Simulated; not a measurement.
# B_i (void) in Al2O3 (R-3c), charge −1, part 2 of 2

How does the lattice of Al2O3 (R-3c) respond to B_i (void) at charge −1, and which states lie at the filling edge? The model is a cell of 80 host atoms with 1 B put in.

Plane-wave PAW DFT, PBEsol; relaxation and single points of a defect supercell at fixed charge in a uniform background.

So far: Starting point; Relaxation, PBEsol.

**2. Relaxation, PBEsol (continued)**

Level of this step: plane-wave PAW DFT, PBEsol; relaxation of all atoms of a defect supercell at fixed charge in a uniform background; PAW set soft_1.

Step by step (22 of 33):

```
step  energy less that of the first step (eV)  largest force component (eV/Å)
   1                                   0.0000                          4.1802
   3                                  -5.7362                          0.9642
   4                                  -6.0001                          0.7166
   6                                  -6.0780                          0.4200
   7                                  -6.1295                          0.2238
   9                                  -6.2804                          0.7646
  10                                  -6.4946                          1.2372
  12                                  -6.6975                          0.7810
  13                                  -6.8555                          0.4677
  15                                  -7.1071                          0.3338
  16                                  -7.1294                          0.1778
  18                                  -7.1378                          0.1717
  19                                  -7.1613                          0.2033
  21                                  -7.2276                          1.0883
  22                                  -7.0853                          1.6197
  24                                  -7.4844                          0.4936
  25                                  -7.6523                          0.7295
  27                                  -7.9020                          0.8883
  28                                  -7.9399                          0.8887
  30                                  -7.9382                          0.8507
  31                                  -7.9808                          0.0618
  33                                  -7.9823                          0.0098
```

Relaxation steps 5, 11, 17, 22, 30 were tried and not accepted.

The atoms that moved most (Å, from the sites as typed, ahead of the random displacement, the mean shift of all atoms taken out):

```
atom      dx      dy      dz  length
 B81   0.509  -1.135   0.840   1.501
 O47   0.810  -0.128   0.597   1.014
Al63  -0.168   0.253  -0.010   0.304
 O28  -0.193   0.107   0.015   0.221
 O49  -0.056  -0.119   0.146   0.196
Al44   0.161  -0.074  -0.057   0.186
 O50  -0.043   0.154   0.084   0.181
 O45   0.131  -0.094  -0.080   0.180
```

The largest force component ends at 0.0098 eV/Å, within the tolerance of 0.02 eV/Å. The energy fell by 7.98 eV, counted from the randomly displaced start.

Neighbours of B81 at the end:

```
atom  distance (Å)
 O47         1.396
Al63         1.938
 Al1         2.017
Al44         2.159
 Al2         2.283
 O59         2.483
 O25         2.528
 O10         2.573
```

Among the atoms that came to bonding distance: O47–B81 1.40 Å (from 1.93).

**3. Single point on the relaxed structure**

The relaxed structure is kept and the sampling changed to a 2×2×2 shifted mesh. This run also reports how far each state near the gap is spread.

The sampling is now a 2×2×2 shifted mesh.

Input file qm1.point/input.yaml:

```yaml
crystal:
  checkpoint: "../qm1.relax.run"
  host: checkpoint
total_charge: -1
basis:
  ecutwfc: 420
  xc_grid: 2
hamiltonian:
  xc: pbesol
  pseudopotentials: { kind: paw, paw: { folder: soft_1 }, xc_functional: pbe }
kpoints:
  mp_grid: { grid: [2, 2, 2], shift: [0.5, 0.5, 0.5] }
scf:
  occupations: { method: fermi_dirac, width: 0.01 }
  max_iter: 60
output:
  forces: true
  eigenvalues: true
  charged_corrections:
    epsilon: [3.29, 3.29, 3.26]
    static_epsilon: [9.66, 9.66, 11.75]
    defect_position: [0.494839, 0.495925, 0.009237]
  eigenstates: { localisation: true }
  populations: true
  band_densities: [{ bands: [v1, v1] }, { bands: [c1, c1] }]
  write_density: true
  write_potential: true
  volumetric_format: npy
checkpoint:
  read: "../qm1.relax.run"
  write: "../qm1.point.run"
  compress: false
  write_wavefunctions: false
  write_every: 100000
```

Started as:

```
> dft run input.yaml --threads 4 --pin off --max-ram 7536MiB --backend cpu --events-out ev --progress --plain --runs-dir out
```

Numbers of over 12 decimals in the logs are rounded to 6 here.

The program printed:

```text
[...]
crystal.checkpoint: the structure is that of <dir>, a `relax` run, at its step 33: its result, under pbesol at a charge of -1 e; 81 atoms read, 0 with a starting moment; crystal.structure_sha256 for this input is
[...]
Crystal: 81 atoms, lattice volume = 684.717 Å³
Basis set: ecut = 420 eV, 13355 PW (Γ), exchange–correlation on 144×144×144 points (8 copies of the dense FFT grid, shifted against one another)
Bands: 275, of which v1, the nominal top of the filled ones, is band 194 counted from 1 (193 counted from 0)
Symmetry: 1 space group operations
[...]
k-points: 4 of 8 (time reversal used)
[...]
iter 1 solved again at ethr=2.92e-7 eV; its pass at ethr=3.10e-3 eV (dr2=1.13e-3 eV) is discarded
[...]
SCF iter   6: F=-43963.265927 eV  HF=-43963.265927 eV  |F-HF|=5.54e-9  |Δ(HF+E_count)|=   4.04e-8  Δρ=2.29e-6  dr2=2.72e-8  ethr=2.58e-11  ⟨swp⟩=13.0  Hψ=7742  notcnv=0
SCF 1 converged in 6 iterations: F = -43963.265927 eV  dr2 = 2.72e-8
[...]
SCF converged after 6 iterations
Free energy (F): -43963.265927 eV
[...]
Internal energy: -43963.265927 eV  (E = F + TS)
E sigma→0 (E₀):  -43963.265927 eV
Fermi energy:    12.508327 eV
[...]
--- Forces (eV/Å), atoms counted from 1 ---
  atom   1  Al     0.00358825     0.02176954     0.02318397
  atom   2  Al     0.00287085     0.01243247    -0.02173127
  [... 7 atoms left out ...]
  atom  10  O     -0.01555702    -0.00528683    -0.00915099
  [... 1 atom left out ...]
  atom  12  Al     0.00524414     0.00073621     0.00241556
  [... 11 atoms left out ...]
  atom  24  Al     0.01836392    -0.00222020    -0.00463189
  [... 3 atoms left out ...]
  atom  28  O     -0.01498944     0.02629625     0.01234342
  [... 7 atoms left out ...]
  atom  36  O     -0.00000138     0.00987558    -0.00740575
  [... 22 atoms left out ...]
  atom  59  O      0.01536478    -0.00567277    -0.01652511
  [... 3 atoms left out ...]
  atom  63  Al     0.00241486    -0.00413102    -0.02806260
  [... 11 atoms left out ...]
  atom  75  O      0.01332788     0.03541331     0.00105577
  [... 5 atoms left out ...]
  atom  81  B     -0.02192271    -0.02008702    -0.00530837
  max |Σ_I F_I| component: 1.79e-5 eV/Å
[...]
F Makov-Payne    = n/a  (the rows are of the electrons' constant alone; dft place-levels tells what screens the charge)
[...]
--- Band table (eV) ---
[...]
[... further k-points left out ...]
--- Löwdin populations: 81 sites ---
  site symbol       q [e]
     0     Al      1.8825
     1     Al      1.7405
  [... 7 atoms left out ...]
     9      O      6.7782
  [... 1 atom left out ...]
    11     Al      1.7441
  [... 11 atoms left out ...]
    23     Al      1.7379
  [... 3 atoms left out ...]
    27      O      6.7885
  [... 7 atoms left out ...]
    35      O      6.7753
  [... 22 atoms left out ...]
    58      O      6.7413
  [... 3 atoms left out ...]
    62     Al      1.8865
  [... 11 atoms left out ...]
    74      O      6.7799
  [... 5 atoms left out ...]
    80      B      3.5448
  spilling = 0.008025 (of n_electrons = 388.000000)
--- Band densities, each state counted as filled ---
  window                                       electrons  max residual (eV)  cut levels
  bands: [v1, v1]                               2.000000             2.4e-9           0
  bands: [c1, c1]                               2.000000             6.2e-5           0
```

Run time: 68 s. Hardware: 4 threads of Arm Neoverse V1, shared host; peak memory 3.6 GiB; 4.3 min of CPU time.

The column dr2 measures how far the density is from self-consistency, as an energy; F and HF (Harris–Foulkes) agree once it is small.

Under PBEsol at a 2×2×2 shifted mesh the largest force component on this structure is 0.04 eV/Å.

States next to the filling edge at the first k-point, on the run's own zero (eigenstates.tsv). The participation number counts the atoms that a state is spread over, of 81; bands count from 0.

```
spin  band  energy (eV)  occupation  participation  largest share on  share
both   188        7.450        2.00           37.3               O39   0.08
both   189        7.561        2.00           35.3               O50   0.09
both   190        7.573        2.00           35.5               O48   0.08
both   191        7.961        2.00            8.2               O50   0.25
both   192        9.530        2.00            5.0               B81   0.41
both   193       11.858        2.00            5.3               B81   0.36
both   194       13.144        0.00            4.5               B81   0.43
both   195       14.147        0.00           78.4               B81   0.02
both   196       15.522        0.00           77.5               O36   0.02
both   197       16.267        0.00           40.0               B81   0.07
both   198       16.536        0.00           71.1              Al71   0.03
```

Under PBEsol at the first k-point of a 2×2×2 shifted mesh, the highest filled state is spread over 5 of 81 atoms, and the lowest empty one, 1.29 eV above it, is spread over 5 of 81 atoms.

Löwdin populations of the atoms near the centre, and their excess over far atoms of the same element, which can also hold differences between inequivalent host sites (the log counts sites from 0):

```
atom  distance from the centre (Å)  electrons  excess
 B81                          1.50      3.545       -
Al12                          1.90      1.744  -0.008
Al63                          1.96      1.886   0.134
 O59                          1.98      6.741  -0.038
 O36                          2.04      6.775  -0.004
 O10                          2.05      6.778  -0.001
 O28                          2.17      6.789   0.009
 O75                          2.17      6.780   0.001
```

Smooth density of the highest filled band in the ab plane at fractional z = 0.009, through the centre, with atoms of O and Al within 0.45 Å of it.

Values in units of 1e-2 Å⁻³, 13 rows by 16 columns, each cell a mean:
```
0.0 0.0 0.0 0.0 0.1 0.0 0.0 0.0 0.0 0.0 0.0 0.0 0.0 0.0 0.0 0.0
0.0 0.0 0.0 0.1 0.5 0.4 0.0 0.0 0.0 0.0 0.0 0.0 0.0 0.0 0.0 0.0
0.0 0.1 0.0 0.1 0.8 3.0 0.4 0.0 0.0 0.0 0.0 0.0 0.0 0.0 0.0 0.0
0.0 0.1 0.1 0.0 0.0 1.7 7.1 0.9 0.1 0.1 0.0 0.0 0.0 0.0 0.0 0.0
0.0 0.0 0.1 0.1 0.0 0.0 0.4 0.5 0.7 0.7 0.2 0.0 0.1 0.0 0.0 0.0
0.0 0.0 0.1 0.3 0.2 0.0 0.2 1.4 4.9 3.8 0.9 0.1 0.2 0.2 0.0 0.0
0.0 0.0 0.0 0.1 0.2 0.0 0.1 0.4 2.6 5.7 3.3 0.6 0.0 0.1 0.0 0.0
0.0 0.0 0.0 0.0 0.0 0.0 0.0 0.0 0.2 1.0 1.3 0.4 0.0 0.0 0.0 0.0
0.0 0.0 0.0 0.0 0.0 0.0 0.0 0.0 0.1 0.5 0.2 0.1 0.0 0.0 0.0 0.0
0.0 0.0 0.0 0.0 0.0 0.0 0.0 0.0 0.0 1.1 1.0 0.0 0.0 0.0 0.0 0.0
0.0 0.0 0.0 0.0 0.0 0.0 0.0 0.0 0.0 0.0 0.1 0.0 0.0 0.0 0.0 0.0
0.0 0.0 0.0 0.0 0.0 0.0 0.0 0.0 0.0 0.0 0.0 0.0 0.0 0.0 0.0 0.0
0.0 0.0 0.0 0.0 0.0 0.0 0.0 0.0 0.0 0.0 0.0 0.0 0.0 0.0 0.0 0.0
```
Columns run along a (10.3 Å), rows up along b (10.3 Å). Atoms in or near the plane, at fractional coordinates: O at (0.37, 0.22), O at (0.12, 0.28), O at (0.36, 0.75), O at (0.12, 0.78), O at (0.88, 0.22), O at (0.63, 0.28), Al at (0.57, 0.61), O at (0.87, 0.73), O at (0.62, 0.79).

Smooth density of the lowest empty band in the ab plane at fractional z = 0.009, through the centre, with atoms of O and Al within 0.45 Å of it.

Ten steps, logarithmic in the rise over the least value, from '0' (0.00 Å⁻³) to '9' (0.23 Å⁻³), each cell a mean:
```
00000000000000000000000000000
00000000000000000000000000000
00000000000000000000000000000
00000000000000000000000000000
00000000000000000000000000000
00000000002100000000000000000
00000000000100000000000000000
00000000000000000000000000000
00000000000001100000000000000
00000000000112232000000000000
00000000000123444320000000000
00000000000134566542000000000
00000000010124567764200000000
00000000000013456775420000000
00000000000001224566431000000
00000000000000025544431000000
00000000000000037994221000000
00000000000100004897210011000
00000000000110011134200012210
00000000000010012221000000100
00000000000000001222100000000
00000000000000000011110000000
00000000000000000000000000000
00000000000000000000000000000
```
Columns run along a (10.3 Å), rows up along b (10.3 Å). Atoms in or near the plane, at fractional coordinates: O at (0.37, 0.22), O at (0.12, 0.28), O at (0.36, 0.75), O at (0.12, 0.78), O at (0.88, 0.22), O at (0.63, 0.28), Al at (0.57, 0.61), O at (0.87, 0.73), O at (0.62, 0.79).

Valence density in the ab plane at fractional z = 0.009, through the centre, with atoms of O and Al within 0.45 Å of it. It is the smooth field of the valence electrons, not physical close to the nuclei.

Ten steps, logarithmic in the rise over the least value, from '_' (0.0 e/Å³) to '@' (7.3 e/Å³), each cell a mean:
```
______..::::::::--====--::..______..::----::::--====--..__
..______....::::::::----::........__..::::::::::----::::..
----::........::::--::::::::------::........::::::::::::::
==++++++--..::--==++++--::::--++****==::....--====--::::::
==**%%%%**--::--**%%%%**==::--++##%%##==::::==++##**++--::
--++%%@@%%++----++%%@@@@##==--==**%%%%**==::--**%%@@%%++--
----++####**==::--**%%@@%%++----==**##**==--::==##@@@@##==
--::--==++==--::::--++****++--::::--====--::::::==##%%##++
--::..::----::::....::--------..__..::::::::::::::--==++==
::......::::::::::::..__....::::......::::::----::....::::
....::::::::----==--::..____..::::::::::::--======--..____
____..::--------====--::..__..::::::--::::::--++++==::..__
____..::::--::::--====--::..__....::::::::::::--====--::__
..____....::::::::----::::....................::------::..
----::..........::::::::..::::----::............::::::::::
==++**++--....::--==----::::--==++++==::....::------::::::
==**%%%%**--::--==****++==::--++##%%##++::::--++****==--::
--++%%@@%%++----++##@@%%**==::==##%%@@##==----**%%@@##++--
----++####**==::--**%%@@%%**----==**%%##++----==%%@@@@##==
--::--==++==--::::--**####**==::::==++++==--::::++##%%%%++
--::..::----::::....::==++====::..::::--::::....::==++++++
::::....::::::::::::......::::::......::::::::::....::::--
....::::::::::------::..______....::::::::::------....____
____..::----::--======::..______..::------::--====--::____
```
Columns run along a (10.3 Å), rows up along b (10.3 Å). Atoms in or near the plane, at fractional coordinates: O at (0.37, 0.22), O at (0.12, 0.28), O at (0.36, 0.75), O at (0.12, 0.78), O at (0.88, 0.22), O at (0.63, 0.28), Al at (0.57, 0.61), O at (0.87, 0.73), O at (0.62, 0.79).

From the caveats of place-levels on the PBEsol run of this state at a 2×2×2 shifted mesh, each cut to its opening words:

- charge −1: its alignment with the host at atomic sites is doubtful: the mean over the far sites moves by -0.0674 eV from their farther parts to their nearer, more than [...]
- charge −1: the far atoms show a dipole or second moment of the defect's charge, for which the correction takes or leaves out 0.056 eV: further moments aren't read, and [...]
- charge −1: its displacements don't fall off away from the defect: farther atoms stand 0.039 Å off the host's places

**4. Results**

```yaml
charge: −1
total_moment: none, the run has no spin polarisation
energy_gained_in_the_first_finished_relaxation_of_this_state_as_set_up: 7.98 eV, from the start as set up
largest_displacement_from_the_places_given_at_the_start: 1.50 Å
neighbours_of_b81: O 1.40, Al 1.94, Al 2.02, Al 2.16, Al 2.28, O 2.48, O 2.53 Å
correction_by_place_levels_image_charge_and_alignment_pbesol: 0.05 eV
highest_filled_state_at_the_first_k_point: spread over 5 of 81 atoms
lowest_empty_state_at_the_first_k_point: 1.29 eV above it, spread over 5 of 81 atoms
```

In words: At charge −1 the cell relaxes by 7.98 eV from its start (a figure that depends in part on that start) in its first finished relaxation; after the last one (PBEsol) atoms stand up to 1.50 Å from the places given at the start; at the first k-point the highest filled state is spread over 5 of 81 atoms and the lowest empty one lies 1.29 eV above it. place-levels (PBEsol) holds charge −1 at 0 μB, and puts (0/−1) at 4.26 eV (no change of the lowest state) above the valence top, with a gap of 6.04 eV. The energy fell by 7.982 eV from the randomly displaced start; against the sites as typed, B81 ends farthest off, by 1.50 Å, once the mean shift is taken out. B81 ends 1.50 Å from where it was put, so the defect's name tells the start alone. Against a neutral run at the same places, place-levels reads the difference in charge as narrow (1.01 Å where it is widest against the cell, wide from 1.36 Å); the carrier so read can be that of either run. Keep in mind: PBEsol makes the gap too small and tends to spread out bound carriers.

[Logs are printed without paths, hosts, clocks, repeated set-up lines and the standing remarks that a program may print on its own settings, such as how far it seeks lower states.]

[Hosts, paths, dates, database ids (printed as entryN), source tags and the programs' standing remarks are cut or masked in the printed files.]

[A defect's name tells the site on which it was built; relaxed atoms can leave that site.]

[For some hosts the program warned that the k-mesh of the response run may be too coarse for force constants and the static dielectric constant; such warnings are not shown here.]
